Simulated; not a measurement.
**Charge state +1 of N_O in SiO2 (P3_121)**

One charge state (+1) of a substitutional impurity in SiO2 (P3_121), run in a cell of 72 host atoms with 1 O taken out and 1 N put in.

Program: an electronic-structure code. Level of theory: plane-wave PAW DFT, r2SCAN; relaxation and single points of a defect supercell at fixed charge in a uniform background. Results are calculated unless marked as measured.

## Step 1: The starting structure

The cell holds 72 atoms: 24 Si, 47 O and 1 N. Cell: a = 9.842 Å, b = 9.842 Å, c = 10.833 Å, α = 90.0°, β = 90.0°, γ = 120.0°. It derives from SiO2 (space group P3_121). Nearest the centre at fractional (0.293, 0.428, 0.559): N14 at 0.00 Å, Si10 at 1.61 Å, Si30 at 1.62 Å, O16 at 2.62 Å, O34 at 2.62 Å, O9 at 2.62 Å, O35 at 2.64 Å, O4 at 2.65 Å. The cell carries charge +1.

Known beforehand: the electronic dielectric constant, (2.49, 2.49, 2.52), and the static one, (4.64, 4.64, 4.86), computed on the host (DFPT, PBEsol, on the r2SCAN cell), and a cell off the functional's own equilibrium shifts the ionic part.

The cell's shortest repeat is 9.8 Å.

Spin is on, and the cell's moment is fixed at 2 μB.

## Step 2: Geometry, r2SCAN

Each atom starts 0.05 Å or so off its site in a random direction. Forces are taken at one point at (¼, ¼, ¼). The cell holds 1 electron fewer than the neutral one, with a uniform background that keeps it neutral on the whole. The moment is locked at 2 μB to get this spin state; other moments, where tried, are runs of their own.

File qp1_M2.relax/input.yaml:

```yaml
crystal:
  lattice:
    - [9.84220413, 0.0, 0.0]
    - [-4.92110207, 8.52359881, 0.0]
    - [0.0, 0.0, 10.83306953]
  atoms:
    - { symbol: Si, position: [0.26551436, 0.26551436, 0.0] }
    - { symbol: Si, position: [0.0, 0.23448564, 0.33333333] }
    - { symbol: Si, position: [0.23448564, 0.0, 0.16666667] }
    - { symbol: O, position: [0.13451903, 0.2066065, 0.39229212] }
    - { symbol: O, position: [0.2933935, 0.42791253, 0.05895878] }
    - { symbol: O, position: [0.07208747, 0.36548097, 0.22562545] }
    - { symbol: O, position: [0.2066065, 0.13451903, 0.10770788] }
    - { symbol: O, position: [0.36548097, 0.07208747, 0.27437455] }
    - { symbol: O, position: [0.42791253, 0.2933935, 0.44104122] }
    - { symbol: Si, position: [0.26551436, 0.26551436, 0.5] }
    - { symbol: Si, position: [0.0, 0.23448564, 0.83333333] }
    - { symbol: Si, position: [0.23448564, 0.0, 0.66666667] }
    - { symbol: O, position: [0.13451903, 0.2066065, 0.89229212] }
    - { symbol: "N", position: [0.2933935, 0.42791253, 0.55895878] }
    - { symbol: O, position: [0.07208747, 0.36548097, 0.72562545] }
    - { symbol: O, position: [0.2066065, 0.13451903, 0.60770788] }
    - { symbol: O, position: [0.36548097, 0.07208747, 0.77437455] }
    - { symbol: O, position: [0.42791253, 0.2933935, 0.94104122] }
    - { symbol: Si, position: [0.26551436, 0.76551436, 0.0] }
    - { symbol: Si, position: [0.0, 0.73448564, 0.33333333] }
    - { symbol: Si, position: [0.23448564, 0.5, 0.16666667] }
    - { symbol: O, position: [0.13451903, 0.7066065, 0.39229212] }
    - { symbol: O, position: [0.2933935, 0.92791253, 0.05895878] }
    - { symbol: O, position: [0.07208747, 0.86548097, 0.22562545] }
    - { symbol: O, position: [0.2066065, 0.63451903, 0.10770788] }
    - { symbol: O, position: [0.36548097, 0.57208747, 0.27437455] }
    - { symbol: O, position: [0.42791253, 0.7933935, 0.44104122] }
    - { symbol: Si, position: [0.26551436, 0.76551436, 0.5] }
    - { symbol: Si, position: [0.0, 0.73448564, 0.83333333] }
    - { symbol: Si, position: [0.23448564, 0.5, 0.66666667] }
    - { symbol: O, position: [0.13451903, 0.7066065, 0.89229212] }
    - { symbol: O, position: [0.2933935, 0.92791253, 0.55895878] }
    - { symbol: O, position: [0.07208747, 0.86548097, 0.72562545] }
    - { symbol: O, position: [0.2066065, 0.63451903, 0.60770788] }
    - { symbol: O, position: [0.36548097, 0.57208747, 0.77437455] }
    - { symbol: O, position: [0.42791253, 0.7933935, 0.94104122] }
    - { symbol: Si, position: [0.76551436, 0.26551436, 0.0] }
    - { symbol: Si, position: [0.5, 0.23448564, 0.33333333] }
    - { symbol: Si, position: [0.73448564, 0.0, 0.16666667] }
    - { symbol: O, position: [0.63451903, 0.2066065, 0.39229212] }
    - { symbol: O, position: [0.7933935, 0.42791253, 0.05895878] }
    - { symbol: O, position: [0.57208747, 0.36548097, 0.22562545] }
    - { symbol: O, position: [0.7066065, 0.13451903, 0.10770788] }
    - { symbol: O, position: [0.86548097, 0.07208747, 0.27437455] }
    - { symbol: O, position: [0.92791253, 0.2933935, 0.44104122] }
    - { symbol: Si, position: [0.76551436, 0.26551436, 0.5] }
    - { symbol: Si, position: [0.5, 0.23448564, 0.83333333] }
    - { symbol: Si, position: [0.73448564, 0.0, 0.66666667] }
    - { symbol: O, position: [0.63451903, 0.2066065, 0.89229212] }
    - { symbol: O, position: [0.7933935, 0.42791253, 0.55895878] }
    - { symbol: O, position: [0.57208747, 0.36548097, 0.72562545] }
    - { symbol: O, position: [0.7066065, 0.13451903, 0.60770788] }
    - { symbol: O, position: [0.86548097, 0.07208747, 0.77437455] }
    - { symbol: O, position: [0.92791253, 0.2933935, 0.94104122] }
    - { symbol: Si, position: [0.76551436, 0.76551436, 0.0] }
    - { symbol: Si, position: [0.5, 0.73448564, 0.33333333] }
    - { symbol: Si, position: [0.73448564, 0.5, 0.16666667] }
    - { symbol: O, position: [0.63451903, 0.7066065, 0.39229212] }
    - { symbol: O, position: [0.7933935, 0.92791253, 0.05895878] }
    - { symbol: O, position: [0.57208747, 0.86548097, 0.22562545] }
    - { symbol: O, position: [0.7066065, 0.63451903, 0.10770788] }
    - { symbol: O, position: [0.86548097, 0.57208747, 0.27437455] }
    - { symbol: O, position: [0.92791253, 0.7933935, 0.44104122] }
    - { symbol: Si, position: [0.76551436, 0.76551436, 0.5] }
    - { symbol: Si, position: [0.5, 0.73448564, 0.83333333] }
    - { symbol: Si, position: [0.73448564, 0.5, 0.66666667] }
    - { symbol: O, position: [0.63451903, 0.7066065, 0.89229212] }
    - { symbol: O, position: [0.7933935, 0.92791253, 0.55895878] }
    - { symbol: O, position: [0.57208747, 0.86548097, 0.72562545] }
    - { symbol: O, position: [0.7066065, 0.63451903, 0.60770788] }
    - { symbol: O, position: [0.86548097, 0.57208747, 0.77437455] }
    - { symbol: O, position: [0.92791253, 0.7933935, 0.94104122] }
  host:
    repeats: [2, 2, 2]
    atoms:
      - { symbol: Si, position: [0.53102872, 0.53102872, 0.0] }
      - { symbol: Si, position: [0.0, 0.46897128, 0.66666667] }
      # ... 7 more atoms of the perfect host
total_charge: 1
basis:
  ecutwfc: 500
  xc_grid: 2
hamiltonian:
  xc: r2scan
  pseudopotentials: { kind: paw, paw: { folder: soft_1 } }
kpoints:
  mp_grid: { grid: [1, 1, 1], shift: [0.25, 0.25, 0.25] }
magnetization:
  spin_polarized: true
  initial_magnetization: 2
  spin_locking: { lock_magnetization: hard }
scf:
  occupations: { method: fixed }
  max_iter: 60
output:
  forces: true
  charged_corrections:
    epsilon: [2.49, 2.49, 2.52]
    static_epsilon: [4.64, 4.64, 4.86]
    defect_position: [0.293394, 0.427913, 0.558959]
relax:
  f_tol: 0.02
  max_steps: 80
  random_displacement: { amplitude: 0.05, seed: 1947 }
checkpoint:
  write: "../qp1_M2.relax.run"
  compress: false
  write_wavefunctions: true
  write_every: 100000
```

Run with:

```bash
dft run input.yaml --threads 8 --pin off --max-ram 22609MiB --backend cpu --events-out ev --progress --plain --runs-dir out
```

Numbers of over 12 decimals in the logs are rounded to 6 here.

Output:

```text
[... repeated set-up lines and file paths are left out, and long positions are rounded to six places ...]
Warning: This run holds its total moment fixed (magnetization.spin_locking.lock_magnetization: hard) and mixes its density by anderson or broyden (scf.mixing.algorithm, typed or taken by auto). [...]
Engine: dft, aarch64-unknown-linux-gnu
Pseudopotentials: kind: paw
Pseudopotential: Si, paw, valence charge 4, recommended cutoff 500 eV (meta_gga), soft_1/Si.paw
Pseudopotential: O, paw, valence charge 6, recommended cutoff 500 eV (meta_gga), soft_1/O.paw
Pseudopotential: N, paw, valence charge 5, recommended cutoff 500 eV (meta_gga), soft_1/N.paw
Functional definition: r2SCAN
  parameter k0 = 0.174
  parameter k1 = 0.065
  parameter a1 = 4.9479
  exchange = r2scan_x(k0 = k0, k1 = k1, a1 = a1)
  correlation = r2scan_c
Crystal: 72 atoms, lattice volume = 908.797 Å³
Basis set: ecut = 500 eV, 23025 PW (Γ), exchange–correlation on 144×144×160 points (8 copies of the dense FFT grid, shifted against one another)
Bands: 264, of which v1, the nominal top of the filled ones, is band 191 counted from 1 (190 counted from 0)
Symmetry: 1 space group operations
k-points: 1
Non-local potential: Si, projectors of the file, l = 0: 2, l = 1: 2, l = 2: 1
Non-local potential: O, projectors of the file, l = 0: 2, l = 1: 2, l = 2: 1
Non-local potential: N, projectors of the file, l = 0: 2, l = 1: 2, l = 2: 1
PAW form: soft (Blöchl's): semilocal exchange-correlation on the pseudo side does not see the compensation charge
PAW frozen core: Si, regenerated for the run's functional (the file was generated under x = pbe(κ = 0.804, μ = 0.219515), c = pbe(β = 0.066725))
PAW frozen core: O, regenerated for the run's functional (the file was generated under x = pbe(κ = 0.804, μ = 0.219515), c = pbe(β = 0.066725))
PAW frozen core: N, regenerated for the run's functional (the file was generated under x = pbe(κ = 0.804, μ = 0.219515), c = pbe(β = 0.066725))
PAW one-centre angular grid: Si, 302 points (default); XC on 160 Gauss nodes
PAW one-centre angular grid: O, 302 points (default); XC on 160 Gauss nodes
PAW one-centre angular grid: N, 302 points (default); XC on 160 Gauss nodes
Initial density: superposition of atomic densities (chi_scale 0.1, normalization cell, long waves kept (reshape's long-wave potential 0.22 eV rms))
Starting moments: Σ|m| = 2 μB on 72 of 72 sites
Initial wavefunctions: pseudopotential atomic-orbital guess
Functional: x = r2scan, c = r2scan; τ floored in thin density (d = 2e-4 eV/Å³)
SCF iter   1: F=—  HF=-42567.986316 eV  |F-HF|=—  |Δ(HF+E_count)|=         —  Δρ=6.83e-2 (↑6.83e-2 ↓6.75e-2)  dr2=1.62e2  dr2_τ=4.31e0  dr2_m=3.97e-1  M=2.000 μB ∫|m|=2.036 μB  β_m=1.20  ethr=3.10e-3  ⟨swp⟩=6.0  Hψ=2010  notcnv=0  defer=138
preconditioner: auto → Resta (q_TF=auto, 2.361 Å⁻¹)  ε∞=2.6  [insulator: Δε(μ)=0.072 eV  Ē_g=19.100 eV  n_scr=212 (ndim 8)  ℏωp=24.1 eV  f_vac=0.004  ε∞_Penn≈2.6]
spin=Collinear: Resta preconditioning applied to the charge; magnetization (m = ρ↑ − ρ↓) channel mixes plain (no charge-response kernel on spin).
SCF iter   2: F=—  HF=-42537.044500 eV  |F-HF|=—  |Δ(HF+E_count)|=    3.09e1  Δρ=4.18e-2 (↑3.32e-2 ↓4.18e-2)  dr2=4.32e1  dr2_τ=7.97e-1  dr2_m=1.83e0  M=2.000 μB ∫|m|=2.422 μB  β_m=1.20  ethr=3.10e-3  ⟨swp⟩=3.5  Hψ=940  notcnv=0  defer=140  κ⁻¹=1.0e0(r=1)
SCF iter   3: F=—  HF=-42533.860606 eV  |F-HF|=—  |Δ(HF+E_count)|=    3.18e0  Δρ=2.04e-2 (↑2.04e-2 ↓1.92e-2)  dr2=1.14e1  dr2_τ=1.69e-1  dr2_m=1.07e-1  M=2.000 μB ∫|m|=2.207 μB  β_m=1.20  ethr=3.10e-3  ⟨swp⟩=3.0  Hψ=1145  notcnv=0  defer=140  κ⁻¹=1.7e-1(r=2)
SCF iter   4: F=—  HF=-42535.047748 eV  |F-HF|=—  |Δ(HF+E_count)|=    1.19e0  Δρ=2.61e-2 (↑1.24e-2 ↓2.61e-2)  dr2=1.36e1  dr2_τ=3.07e-1  dr2_m=1.03e0  M=2.000 μB ∫|m|=2.446 μB  β_m=1.20  ethr=2.98e-3  ⟨swp⟩=3.0  Hψ=805  notcnv=0  defer=141  κ⁻¹=4.2e-2(r=3)
SCF iter   5: F=—  HF=-42534.819343 eV  |F-HF|=—  |Δ(HF+E_count)|=   2.28e-1  Δρ=1.16e-2 (↑1.09e-2 ↓1.16e-2)  dr2=2.18e0  dr2_τ=4.59e-2  dr2_m=5.02e-2  M=2.000 μB ∫|m|=2.218 μB  β_m=1.20  ethr=2.98e-3  ⟨swp⟩=2.0  Hψ=762  notcnv=0  defer=140  κ⁻¹=8.7e-3(r=4)
SCF iter   6: F=—  HF=-42535.079012 eV  |F-HF|=—  |Δ(HF+E_count)|=   2.60e-1  Δρ=5.82e-3 (↑5.60e-3 ↓5.82e-3)  dr2=6.37e-1  dr2_τ=1.62e-2  dr2_m=1.62e-2  M=2.000 μB ∫|m|=2.229 μB  β_m=1.20  ethr=5.72e-4  ⟨swp⟩=2.5  Hψ=838  notcnv=0  defer=142  κ⁻¹=5.1e-3(r=5)
SCF iter   7: F=—  HF=-42535.201744 eV  |F-HF|=—  |Δ(HF+E_count)|=   1.23e-1  Δρ=2.31e-3 (↑1.46e-3 ↓2.31e-3)  dr2=8.06e-2  dr2_τ=1.58e-3  dr2_m=4.40e-3  M=2.000 μB ∫|m|=2.211 μB  β_m=1.20  ethr=1.67e-4  ⟨swp⟩=2.5  Hψ=685  notcnv=0  defer=142  κ⁻¹=6.3e-4(r=6)
SCF iter   8: F=—  HF=-42535.219984 eV  |F-HF|=—  |Δ(HF+E_count)|=   1.82e-2  Δρ=2.03e-3 (↑1.06e-3 ↓2.03e-3)  dr2=6.32e-2  dr2_τ=7.35e-4  dr2_m=4.04e-3  M=2.000 μB ∫|m|=2.206 μB  β_m=1.20  ethr=2.11e-5  ⟨swp⟩=3.0  Hψ=691  notcnv=0  defer=142  κ⁻¹=1.9e-4(r=7)
SCF iter   9: F=—  HF=-42535.227123 eV  |F-HF|=—  |Δ(HF+E_count)|=   7.14e-3  Δρ=1.28e-3 (↑9.45e-4 ↓1.28e-3)  dr2=3.37e-2  dr2_τ=4.46e-4  dr2_m=1.10e-3  M=2.000 μB ∫|m|=2.204 μB  β_m=1.20  ethr=1.65e-5  ⟨swp⟩=3.0  Hψ=688  notcnv=0  defer=142  κ⁻¹=3.9e-5(r=8)
SCF iter  10: F=—  HF=-42535.232032 eV  |F-HF|=—  |Δ(HF+E_count)|=   4.91e-3  Δρ=8.13e-4 (↑4.48e-4 ↓8.13e-4)  dr2=1.23e-2  dr2_τ=2.14e-4  dr2_m=1.69e-3  M=2.000 μB ∫|m|=2.203 μB  β_m=1.20  ethr=8.82e-6  ⟨swp⟩=2.0  Hψ=760  notcnv=0  defer=142  κ⁻¹=3.8e-5(r=8)
SCF iter  11: F=—  HF=-42535.233500 eV  |F-HF|=—  |Δ(HF+E_count)|=   1.47e-3  Δρ=6.25e-4 (↑2.31e-4 ↓6.25e-4)  dr2=7.88e-3  dr2_τ=1.05e-4  dr2_m=8.05e-4  M=2.000 μB ∫|m|=2.202 μB  β_m=1.20  ethr=3.23e-6  ⟨swp⟩=2.0  Hψ=688  notcnv=0  defer=142  κ⁻¹=3.3e-5(r=8)
SCF iter  12: F=—  HF=-42535.234213 eV  |F-HF|=—  |Δ(HF+E_count)|=   7.13e-4  Δρ=3.41e-4 (↑1.55e-4 ↓3.41e-4)  dr2=1.59e-3  dr2_τ=2.61e-5  dr2_m=2.42e-4  M=2.000 μB ∫|m|=2.202 μB  β_m=1.20  ethr=2.06e-6  ⟨swp⟩=3.0  Hψ=754  notcnv=0  defer=142  κ⁻¹=2.7e-5(r=8)
SCF iter  13: F=—  HF=-42535.234724 eV  |F-HF|=—  |Δ(HF+E_count)|=   5.11e-4  Δρ=2.01e-4 (↑9.63e-5 ↓2.01e-4)  dr2=6.59e-4  dr2_τ=1.00e-5  dr2_m=7.50e-5  M=2.000 μB ∫|m|=2.203 μB  β_m=1.20  ethr=4.16e-7  ⟨swp⟩=2.0  Hψ=669  notcnv=0  defer=142  κ⁻¹=1.1e-4(r=8)
SCF iter  14: F=—  HF=-42535.234872 eV  |F-HF|=—  |Δ(HF+E_count)|=   1.48e-4  Δρ=1.46e-4 (↑5.19e-5 ↓1.46e-4)  dr2=3.32e-4  dr2_τ=4.29e-6  dr2_m=3.14e-5  M=2.000 μB ∫|m|=2.203 μB  β_m=1.20  ethr=1.72e-7  ⟨swp⟩=2.0  Hψ=669  notcnv=0  defer=142  κ⁻¹=7.1e-5(r=8)
[...]
relax step   4: F+E_penalty+E_count = -42538.91278481 eV  Δ(F+E_penalty+E_count) = -6.541e-2 eV  max|allowed force component| = 1.377e-1 eV/Å  Δτ_max = 0.0684 Å  (8 SCF iters, dr2 threshold 1.66e-5 eV, accepted)
relax step   5: F+E_penalty+E_count = -42538.92171381 eV  Δ(F+E_penalty+E_count) = -8.929e-3 eV  max|allowed force component| = 6.256e-2 eV/Å  Δτ_max = 0.0292 Å  (8 SCF iters, dr2 threshold 1.18e-6 eV, accepted)
relax step   6: F+E_penalty+E_count = -42538.92197365 eV  Δ(F+E_penalty+E_count) = -2.598e-4 eV  max|allowed force component| = 5.919e-2 eV/Å  Δτ_max = 0.0114 Å  (9 SCF iters, accepted)
relax step   7: F+E_penalty+E_count = -42538.92225276 eV  Δ(F+E_penalty+E_count) = -2.791e-4 eV  max|allowed force component| = 1.121e-2 eV/Å  Δτ_max = 0.0090 Å  (7 SCF iters, dr2 threshold 7.24e-7 eV, accepted)
iter 1 solved again at ethr=1.35e-10 eV; its pass at ethr=3.10e-3 eV (dr2=5.17e-7 eV) is discarded
SCF iter   1: F=—  HF=-42538.922253 eV  |F-HF|=—  |Δ(HF+E_count)|=         —  Δρ=5.04e-6 (↑4.75e-6 ↓5.04e-6)  dr2=5.18e-7  dr2_τ=9.79e-9  dr2_m=1.33e-8  M=2.000 μB ∫|m|=2.154 μB  β_m=1.20  ethr=1.35e-10  ⟨swp⟩=1.0  Hψ=1202  notcnv=0  defer=136
SCF iter   2: F=—  HF=-42538.922253 eV  |F-HF|=—  |Δ(HF+E_count)|=   1.59e-7  Δρ=3.29e-6 (↑3.24e-6 ↓3.29e-6)  dr2=2.43e-7  dr2_τ=4.66e-9  dr2_m=6.93e-10  M=2.000 μB ∫|m|=2.154 μB  β_m=1.20  ethr=1.35e-10  ⟨swp⟩=2.0  Hψ=486  notcnv=0  defer=136  κ⁻¹=1.0e0(r=1)
SCF iter   3: F=-42538.922253 eV  HF=-42538.922253 eV  |F-HF|=7.07e-8  |Δ(HF+E_count)|=   1.73e-7  Δρ=1.60e-6 (↑1.60e-6 ↓1.58e-6)  dr2=6.90e-8  dr2_τ=1.14e-9  dr2_m=3.72e-10  M=2.000 μB ∫|m|=2.154 μB  ethr=2.62e-11  ⟨swp⟩=2.5  Hψ=1511  notcnv=0
SCF 8 converged in 3 iterations: F = -42538.922253 eV  dr2 = 6.90e-8
relax step   8: F+E_penalty+E_count = -42538.92225291 eV  Δ(F+E_penalty+E_count) = -1.461e-7 eV  max|allowed force component| = 1.118e-2 eV/Å  Δτ_max = 0.0000 Å  (3 SCF iters, accepted)
NSCF: frozen V_eff on 1 k-points
the band table was solved once a step of the walk had ended and its energy, with any forces and stress, was formed, with the checks that follow a solve (2926 applications of the Hamiltonian). They found nothing against the state; [...]
iter 1 solved again at ethr=1.81e-11 eV; its pass at ethr=3.10e-3 eV (dr2=6.92e-8 eV) is discarded
SCF iter   1: F=—  HF=-42538.922253 eV  |F-HF|=—  |Δ(HF+E_count)|=         —  Δρ=1.60e-6 (↑1.60e-6 ↓1.58e-6)  dr2=6.91e-8  dr2_τ=1.14e-9  dr2_m=3.71e-10  M=2.000 μB ∫|m|=2.154 μB  β_m=1.20  ethr=1.81e-11  ⟨swp⟩=1.0  Hψ=1468  notcnv=0
SCF iter   2: F=-42538.922253 eV  HF=-42538.922253 eV  |F-HF|=4.59e-8  |Δ(HF+E_count)|=   3.14e-8  Δρ=1.18e-6 (↑1.18e-6 ↓1.17e-6)  dr2=4.05e-8  dr2_τ=6.32e-10  dr2_m=1.85e-11  M=2.000 μB ∫|m|=2.154 μB  ethr=1.81e-11  ⟨swp⟩=3.0  Hψ=1059  notcnv=0
SCF 9 converged in 2 iterations: F = -42538.922253 eV  dr2 = 4.05e-8
NSCF: frozen V_eff on 1 k-points
the band table was solved once a step of the walk had ended and its energy, with any forces and stress, was formed, with the checks that follow a solve (1853 applications of the Hamiltonian). They found nothing against the state; [...]
SCF converged after 2 iterations
Stability not checked: this state was not tested for a lower state beside it, because the mixer in use, unlike msr1, does not test its closes by its own steps (another_mixer; see scf.mixing.algorithm and scf.lower_state_search)
Magnetization: 2.0000 μB (192.0000 up, 190.0000 down)
Absolute magnetization: 2.1547 μB (∫|ρ↑−ρ↓|, with the PAW one-centre terms)
Spin contamination: 0.0119 ħ² per cell (⟨S²⟩ above its minimum at these occupations)
Per-site moments (μB) at R_I (Å): [(-9.164470534928198e-7, 0.664817), (-7.996258555905989e-5, 0.661425), (9.7397024183315e-6, 0.664883), [... 69 left out ...]
Free energy (F): -42538.922253 eV
Harris-Foulkes:  -42538.922253 eV  (|F-HF|=4.59e-8)
Internal energy: -42538.922253 eV  (E = F + TS)
E sigma→0 (E₀):  -42538.922253 eV
Fermi energy:    2.046860 (↑ 2.044562, ↓ 2.046860) eV
--- Per-component energies (eV) ---
  E_band       = -1932.479055
  E_kinetic    = 9339.809260
  E_local      = -23240.031086  (includes V_loc(G=0)·N_el)
  E_nonlocal   = 2973.421643
  E_hartree    = 8519.778883
  E_xc         = -4698.280665
  E_vxc        = -6188.117568  (∫ρ·V_xc dr)
  E_paw        = -20367.278526  (= ΣΔE_a)
  E_vpaw       = -2243.847947  (= ΣTr[D̂ρ^β])
  E_aug_tail   = 0.013414  (compensation charges beyond the density's cutoff)
  E_vtau       = 386.715147  (kinetic-family band-sum trace: ∫τ·v_τ [+ j·A + Jᵃ·Aᵃ] dr)
  E_ewald      = -15062.989985
  E_core_change = -3.365192  (= ΣΔE_core)
  E_smearing   = -0.000000  (= −TS)
  E_closure    = 0.000000  (closes the sum)
  E_deformation_potential = 11.862407  (in the stress; not in F)
  Σ components = -42538.922253   (vs F -42538.922253, Δ=0.00e0)
--- Forces (eV/Å), atoms counted from 1 ---
  atom   1  Si    -0.00483203     0.00476460     0.00245150
  atom   2  Si     0.00708444     0.00345310    -0.00311296
  [... 1 atom left out ...]
  atom   4  O      0.00094476     0.00139437    -0.00013934
  [... 4 atoms left out ...]
  atom   9  O     -0.00677278     0.00019702     0.00210363
  atom  10  Si     0.00656716    -0.00386884    -0.00267087
  [... 3 atoms left out ...]
  atom  14  N     -0.00102369     0.00201925     0.00479274
  atom  15  O      0.00035809     0.00278183    -0.00032393
  atom  16  O     -0.00120614    -0.00142688     0.00170499
  [... 9 atoms left out ...]
  atom  26  O      0.00038418    -0.00022329     0.00328736
  [... 3 atoms left out ...]
  atom  30  Si    -0.00616610    -0.00283287    -0.00405092
  [... 3 atoms left out ...]
  atom  34  O     -0.00027071    -0.00705136     0.00327757
  atom  35  O      0.00371667     0.00224701     0.00788054
  [... 37 atoms left out ...]
  max |Σ_I F_I| component: 1.57e-3 eV/Å
--- Charged-cell corrections in eV (Makov–Payne, q = +1.000 e, ε = [4.640, 4.640, 4.860]) ---
  F (periodic)     = -42538.922253  (uncorrected; the corrections below are reported, never added to it)
  E_corr1          = +0.447975  (monopole, q²α_M/2ε̄L, of the cell on which ε is isotropic)
  F Makov-Payne    = -42538.474278  (F + E_corr1; no measured alignment; for a localised charge, not one spread in a band: unchecked)
  no potential alignment in this run, which stands beside a crystal: run the host's input off dft write-host-input, and read the two finished runs by dft place-levels (neither reads a slab, a wire or a sheet, whose cell leaves a vacuum)
--- Band table (eV) ---
  k-point 0 ↑: bands = ["-18.3062", "-18.1737", "-18.0138", "-17.9776", [... 256 left out ...] "14.8804", "14.9734", "15.0793", "15.0876"]
  k-point 0 ↓: bands = ["-18.2383", "-18.1108", "-17.9948", "-17.9563", [... 256 left out ...] "14.8979", "14.9955", "15.0979", "15.1174"]
--- Relaxed structure (8 steps of the walk, 8 accepted, 0 SCFs on fresh bases) ---
  F+E_penalty+E_count = -42538.92225291 eV   max|allowed force component| = 1.118e-2 eV/Å
  atoms:
    - { symbol: Si, position: [0.268495, 0.268910, 0.000839] }
    - { symbol: Si, position: [-0.004717, 0.234864, 0.330106] }
    [... 1 atom left out ...]
    - { symbol: O, position: [0.132148, 0.206321, 0.387803] }
    [... 4 atoms left out ...]
    - { symbol: O, position: [0.428268, 0.287630, 0.437835] }
    - { symbol: Si, position: [0.261218, 0.244768, 0.490755] }
    [... 3 atoms left out ...]
    - { symbol: N, position: [0.283034, 0.414140, 0.569205] }
    - { symbol: O, position: [0.067797, 0.367709, 0.730531] }
    - { symbol: O, position: [0.200999, 0.125390, 0.604247] }
    [... 9 atoms left out ...]
    - { symbol: O, position: [0.361024, 0.567925, 0.278318] }
    [... 3 atoms left out ...]
    - { symbol: Si, position: [0.227142, 0.511404, 0.680634] }
    [... 3 atoms left out ...]
    - { symbol: O, position: [0.202836, 0.635016, 0.604419] }
    - { symbol: O, position: [0.365784, 0.578334, 0.778569] }
    [... 37 atoms left out ...]
```

Elapsed: 5.3 min, on 8 threads of Arm Neoverse V2, shared host; peak memory 3.7 GiB.

(Continued in part 2 of 2.)

[Logs are printed without paths, hosts, clocks, repeated set-up lines and the standing remarks that a program may print on its own settings, such as how far it seeks lower states.]

[Hosts, paths, dates, database ids (printed as entryN), source tags and the programs' standing remarks are cut or masked in the printed files.]

[A defect's name tells the site on which it was built; relaxed atoms can leave that site.]

[For some hosts the program warned that the k-mesh of the response run may be too coarse for force constants and the static dielectric constant; such warnings are not shown here.]
